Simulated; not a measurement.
# The complex V_N-Be_Ga in GaN (F-43m) at charge −1, part 2 of 2

One charge state (−1) of a complex in GaN (F-43m), run in a cell of 54 host atoms with 1 site emptied and Be put on another atom's site.

Plane-wave PAW DFT, r2SCAN; relaxation and single points of a defect supercell at fixed charge in a uniform background.

So far: The structure; Geometry, r2SCAN.

## (3) Single point

Level of this step: plane-wave PAW DFT, r2SCAN; single point of a charged defect supercell on the structure relaxed with r2SCAN; PAW set soft_1.

This run also reports how far each state near the gap is spread, and the spin density at the nuclei.

The input, qm1_M1.point/input.yaml:

```yaml
crystal:
  checkpoint: "../qm1_M1.relax.run"
  host: checkpoint
total_charge: -1
basis:
  ecutwfc: 500
  xc_grid: 2
hamiltonian:
  xc: r2scan
  pseudopotentials: { kind: paw, paw: { folder: soft_1 } }
kpoints:
  mp_grid: { grid: [2, 2, 2], shift: [0.5, 0.5, 0.5] }
magnetization:
  spin_polarized: true
  initial_magnetization: 1
  spin_locking: { lock_magnetization: hard }
scf:
  occupations: { method: fixed }
  max_iter: 80
output:
  forces: true
  eigenvalues: true
  charged_corrections:
    epsilon: 6.0
    static_epsilon: 10.56
    defect_position: [0.375, 0.541667, 0.375]
  eigenstates: { localisation: true }
  populations: true
  efg: {}
checkpoint:
  read: "../qm1_M1.relax.run"
  write: "../qm1_M1.point.run"
  compress: false
  write_wavefunctions: false
  write_every: 100000
```

The run is started by

```console
> dft run input.yaml --threads 8 --pin off --max-ram 15073MiB --backend cpu --events-out ev --progress --plain --runs-dir out
```

Numbers of over 12 decimals in the logs are rounded to 6 here.

The log of the run:

```text
[...]
crystal.checkpoint: the structure is that of <dir>, a `relax` run, at its step 13: its result, under r2scan at a charge of -1 e; 53 atoms read, 0 with a starting moment; crystal.structure_sha256 for this input is
[...]
Crystal: 53 atoms, lattice volume = 614.353 Å³
Basis set: ecut = 500 eV, 15593 PW (Γ), exchange–correlation on 144×144×144 points (8 copies of the dense FFT grid, shifted against one another)
Bands: 289, of which v1, the nominal top of the filled ones, is band 236 counted from 1 (235 counted from 0)
Symmetry: 1 space group operations
[...]
k-points: 4 of 8 (time reversal used)
[...]
Stability of the state it starts from, as read at its close in the collinear treatment: not read, because the mixer in use, unlike msr1, does not test its closes by its own steps (another_mixer); its run was given moments
Starting moments: Σ|m| = 1 μB on 53 of 53 sites; this step starts from the density that it was given
[...]
SCF iter   1: F=—  HF=-108666.397373 eV  |F-HF|=—  |Δ(HF+E_count)|=         —  Δρ=6.23e-7 (↑6.23e-7 ↓6.15e-7)  dr2=7.47e-9  dr2_τ=3.00e-11  dr2_m=3.35e-12  M=1.000 μB ∫|m|=1.125 μB  β_m=1.20  ethr=5.55e-12  ⟨swp⟩=3.4  Hψ=5703  notcnv=0
[...]
SCF iter   2: F=-108666.397373 eV  HF=-108666.397373 eV  |F-HF|=8.66e-9  |Δ(HF+E_count)|=   8.34e-9  Δρ=4.78e-7 (↑4.77e-7 ↓4.78e-7)  dr2=4.72e-9  dr2_τ=1.73e-11  dr2_m=6.55e-13  M=1.000 μB ∫|m|=1.125 μB  ethr=1.59e-12  ⟨swp⟩=2.6  Hψ=4233  notcnv=0
SCF 1 converged in 2 iterations: F = -108666.397373 eV  dr2 = 4.72e-9
[...]
this state was not tested for a lower state beside it, because the mixer in use, unlike msr1, does not test its closes by its own steps (another_mixer; see scf.mixing.algorithm and scf.lower_state_search)
SCF converged after 2 iterations
Magnetization: 1.0000 μB (236.0000 up, 235.0000 down)
Absolute magnetization: 1.0998 μB (∫|ρ↑−ρ↓|, with the PAW one-centre terms)
[...]
Per-site moments (μB) at R_I (Å): [(0.000428713, 0.802429), (0.00254025, 0.803643), (0.000728579, 0.800953), [... 50 left out ...]
Free energy (F): -108666.397373 eV
[...]
Internal energy: -108666.397373 eV  (E = F + TS)
E sigma→0 (E₀):  -108666.397373 eV
Fermi energy:    11.823536 (↑ 11.823536, ↓ 9.147120) eV
[...]
--- Forces (eV/Å), atoms counted from 1 ---
  atom   1  Ga     0.00016268     0.00000135    -0.00056647
  atom   2  N     -0.00021646     0.00049356    -0.00023135
  [... 7 atoms left out ...]
  atom  10  N     -0.00217500     0.00249207     0.00189570
  [... 4 atoms left out ...]
  atom  15  Ga     0.00025996    -0.00076253     0.00039138
  atom  16  N      0.00031965    -0.00052518     0.00007609
  [... 10 atoms left out ...]
  atom  27  Ga    -0.00519047    -0.00644369     0.00192145
  atom  28  Ga    -0.00322465     0.00892961     0.00940922
  [... 2 atoms left out ...]
  atom  31  N     -0.00128474    -0.00162526     0.00095314
  atom  32  Be     0.00171246     0.00202831     0.00007222
  atom  33  N     -0.00084050    -0.00224363    -0.00149758
  [... 10 atoms left out ...]
  atom  44  Ga     0.01107095     0.00160491    -0.01009333
  [... 5 atoms left out ...]
  atom  50  Ga    -0.00045603     0.00004667     0.00071792
  [... 3 atoms left out ...]
  max |Σ_I F_I| component: 3.23e-3 eV/Å
--- PAW observables at the nuclei: V_zz in 10²¹ V/m², potentials from the cell's mean, atoms counted from 1 ---
  [... 18 lines on atoms farther from the defect left out ...]
  atom  10  N  V_zz =    +1.563551   η = 0.1615   by run symmetry: allowed
            electrostatic potential = -517.328495 V   contact ρ = 1412.923812 e/Å³   contact ρ_s (e/Å³): all electrons +0.152460, valence +0.147818
  [... 8 lines on atoms farther from the defect left out ...]
  atom  15  Ga V_zz =    +1.900079   η = 0.1678   by run symmetry: allowed
[...]
atom  16  N  V_zz =    -1.566831   η = 0.6401   by run symmetry: allowed
[...]
atom  27  Ga V_zz =    +3.976551   η = 0.4303   by run symmetry: allowed
[...]
atom  28  Ga V_zz =    +1.943046   η = 0.4655   by run symmetry: allowed
[...]
atom  31  N  V_zz =    -1.485924   η = 0.6311   by run symmetry: allowed
[...]
atom  32  Be V_zz =    +1.266995   η = 0.0044   by run symmetry: allowed
[...]
atom  33  N  V_zz =    -1.512998   η = 0.6399   by run symmetry: allowed
[...]
atom  44  Ga V_zz =    +2.795019   η = 0.4639   by run symmetry: allowed
[...]
atom  50  Ga V_zz =    +2.049491   η = 0.2284   by run symmetry: allowed
[...]
--- Charged-cell corrections in eV (Makov–Payne, q = -1.000 e, ε = 6.000 of the electrons, 10.560 with the ions) ---
[...]
E_corr1          = +0.407697  (monopole, q²α_M/2εL)
  F Makov-Payne    = n/a  (the rows are of the electrons' constant alone; dft place-levels tells what screens the charge)
[...]
--- Band table (eV; the first three rows and the last of 8) ---
[...]
[... further k-points left out ...]
--- Löwdin populations: 53 sites ---
  site symbol       q [e]    m [muB]
     0     Ga     12.1807     0.0021
     1      N      5.8174     0.0028
  [... 7 atoms left out ...]
     9      N      5.7933     0.0021
  [... 4 atoms left out ...]
    14     Ga     12.1977     0.0021
    15      N      6.0191     0.0026
  [... 10 atoms left out ...]
    26     Ga     12.4749     0.1480
    27     Ga     12.5120     0.2959
  [... 2 atoms left out ...]
    30      N      6.0178     0.0070
    31     Be      0.4360     0.0007
    32      N      6.0189     0.0071
  [... 10 atoms left out ...]
    43     Ga     12.4807     0.0919
  [... 5 atoms left out ...]
    49     Ga     12.1970     0.0014
  [... 3 atoms left out ...]
  spilling = 0.002106 (of n_electrons = 471.000000)
```

The job ended after 63 s (8 threads of Arm Neoverse V2, shared host; peak memory 7.6 GiB).

From eigenstates.tsv, first k-point; energies on the run's zero. The participation number counts the atoms that a state is spread over, of 53; bands count from 0.

| spin | band | energy (eV) | occupation | participation | largest share on | share |
| --- | --- | --- | --- | --- | --- | --- |
| down | 229 | 8.349 | 1.00 | 29.9 | N31 | 0.07 |
| down | 230 | 8.512 | 1.00 | 31.7 | N26 | 0.06 |
| down | 231 | 8.534 | 1.00 | 29.4 | N53 | 0.07 |
| down | 232 | 8.780 | 1.00 | 20.2 | Ga44 | 0.12 |
| down | 233 | 8.917 | 1.00 | 31.1 | N49 | 0.05 |
| down | 234 | 8.931 | 1.00 | 34.1 | N22 | 0.04 |
| down | 235 | 11.991 | 0.00 | 44.2 | Ga27 | 0.06 |
| down | 236 | 12.669 | 0.00 | 18.2 | Ga27 | 0.15 |
| down | 237 | 12.933 | 0.00 | 11.6 | Ga44 | 0.17 |
| down | 238 | 13.662 | 0.00 | 45.0 | Ga27 | 0.05 |
| down | 239 | 13.754 | 0.00 | 48.7 | Ga52 | 0.04 |
| up | 230 | 8.488 | 1.00 | 31.5 | N39 | 0.06 |
| up | 231 | 8.505 | 1.00 | 30.8 | N53 | 0.06 |
| up | 232 | 8.637 | 1.00 | 25.7 | Ga44 | 0.09 |
| up | 233 | 8.896 | 1.00 | 30.8 | N49 | 0.05 |
| up | 234 | 8.906 | 1.00 | 32.4 | N6 | 0.04 |
| up | 235 | 11.716 | 1.00 | 15.4 | Ga27 | 0.15 |
| up | 236 | 12.211 | 0.00 | 34.3 | Ga28 | 0.10 |
| up | 237 | 12.734 | 0.00 | 13.9 | Ga44 | 0.17 |
| up | 238 | 13.576 | 0.00 | 39.4 | Ga27 | 0.06 |
| up | 239 | 13.713 | 0.00 | 48.7 | Ga28 | 0.03 |
| up | 240 | 13.750 | 0.00 | 49.2 | Ga13 | 0.03 |

Under r2SCAN at the first k-point of a 2×2×2 shifted mesh, the highest filled state is spin up, spread over 15 of 53 atoms, and the lowest empty one, 0.28 eV above it, is spin down, spread over 44 of 53 atoms.

Valence electrons by atom (Löwdin), nearest atoms first, with the excess over far atoms of the same element, which can also hold differences between inequivalent host sites (the log counts sites from 0):

| atom | distance from the centre (Å) | electrons | excess |
| --- | --- | --- | --- |
| Be32 | 1.38 | 0.436 | - |
| Ga44 | 2.30 | 12.481 | 0.296 |
| N31 | 2.32 | 6.018 | 0.204 |
| N33 | 2.34 | 6.019 | 0.205 |
| N16 | 2.35 | 6.019 | 0.205 |
| Ga27 | 2.36 | 12.475 | 0.291 |
| Ga28 | 2.40 | 12.512 | 0.328 |
| Ga15 | 3.25 | 12.198 | 0.013 |

The largest moments in the atoms' spheres: Ga28 0.06, N29 0.06, N26 0.06, Ga27 0.03, N24 0.03, N43 0.03 μB.

Contact couplings A = (2/3) μ0 ge μB gN μN ρs / (2S h), for each element's most abundant magnetic isotope:

| atom | isotope | distance from the centre (Å) | contact spin density (e/Å³) | A (MHz) |
| --- | --- | --- | --- | --- |
| Ga28 | 69Ga | 2.40 | 13.5 | 2159.7 |
| Ga27 | 69Ga | 2.36 | 6.61 | 1054.0 |
| Ga44 | 69Ga | 2.30 | 1.32 | 210.8 |
| Ga25 | 69Ga | 5.11 | 1.11 | 176.2 |
| Ga7 | 69Ga | 5.10 | 1.00 | 159.6 |
| Ga19 | 69Ga | 3.98 | 0.529 | 84.3 |
| Ga9 | 69Ga | 5.11 | 0.374 | 59.6 |
| Ga21 | 69Ga | 4.00 | 0.329 | 52.4 |
| N29 | 14N | 3.36 | 0.960 | 46.0 |
| N26 | 14N | 3.34 | 0.944 | 45.2 |

From the caveats of place-levels on the r2SCAN run of this state at a 2×2×2 shifted mesh, each cut to its opening words:

- charge −1 (1 μB): it parts from the run at its places by a charge that spreads by about 1.8 Å along one vector (1.3 Å or more is wide), by its potential at epsilon 6, taken for [...]
- charge −1 (1 μB): a band-filling correction moves a carrier to the host's band edge, which changes its energy by -0.614 eV
- charge −1 (1 μB): its displacements don't fall off away from the defect: farther atoms stand 0.029 Å off the host's places
- charge −1 (1 μB): flagged: stability check not made

## (4) What came out

| Item | Value |
| --- | --- |
| charge | −1 |
| total moment | 1.00 μB, locked in the input |
| energy gained in the first finished relaxation of this state as set up | 2.43 eV, from the randomly displaced start |
| largest displacement from the ideal sites | 0.41 Å |
| atoms nearest to the centre | Be 1.38, Ga 2.30, N 2.32, N 2.34, N 2.35, Ga 2.36, Ga 2.40 Å |
| highest filled state at the first k-point | spin up, spread over 15 of 53 atoms |
| lowest empty state at the first k-point | 0.28 eV above it, spin down, spread over 44 of 53 atoms |

At charge −1 the cell relaxes by 2.43 eV from its start (a figure that depends in part on that start) in its first finished relaxation; after the last one (r2SCAN) atoms stand up to 0.41 Å from the ideal sites; at the first k-point the highest filled state is spread over 15 of 53 atoms and the lowest empty one lies 0.28 eV above it. place-levels (r2SCAN) holds charge −1 at 1 μB, and puts (0/−1) at 2.42 eV (with band filling) above the valence top, with a gap of 2.17 eV. The energy fell by 2.425 eV from the randomly displaced start; against the sites as typed, Be32 ends farthest off, by 0.41 Å, once the mean shift is taken out. Against a neutral run at the same places, place-levels reads the difference in charge as wide (1.83 Å where it is widest against the cell, wide from 1.35 Å); the carrier so read can be that of either run. Under r2SCAN at a 2×2×2 shifted mesh, the place-levels run that reads this state adds a band-filling term of -0.61 eV, which it does where it finds carriers beyond a band edge of the host. Under r2SCAN the spin or a carrier reads as spread out; as far as it is, those hyperfine couplings shrink as the cell grows and aren't those of a centre alone. Keep in mind: r2SCAN makes the gap too small and tends to spread out bound carriers.

[Logs are printed without paths, hosts, clocks, repeated set-up lines and the standing remarks that a program may print on its own settings, such as how far it seeks lower states.]

[Hosts, paths, dates, database ids (printed as entryN), source tags and the programs' standing remarks are cut or masked in the printed files.]

[A defect's name tells the site on which it was built; relaxed atoms can leave that site.]

[For some hosts the program warned that the k-mesh of the response run may be too coarse for force constants and the static dielectric constant; such warnings are not shown here.]
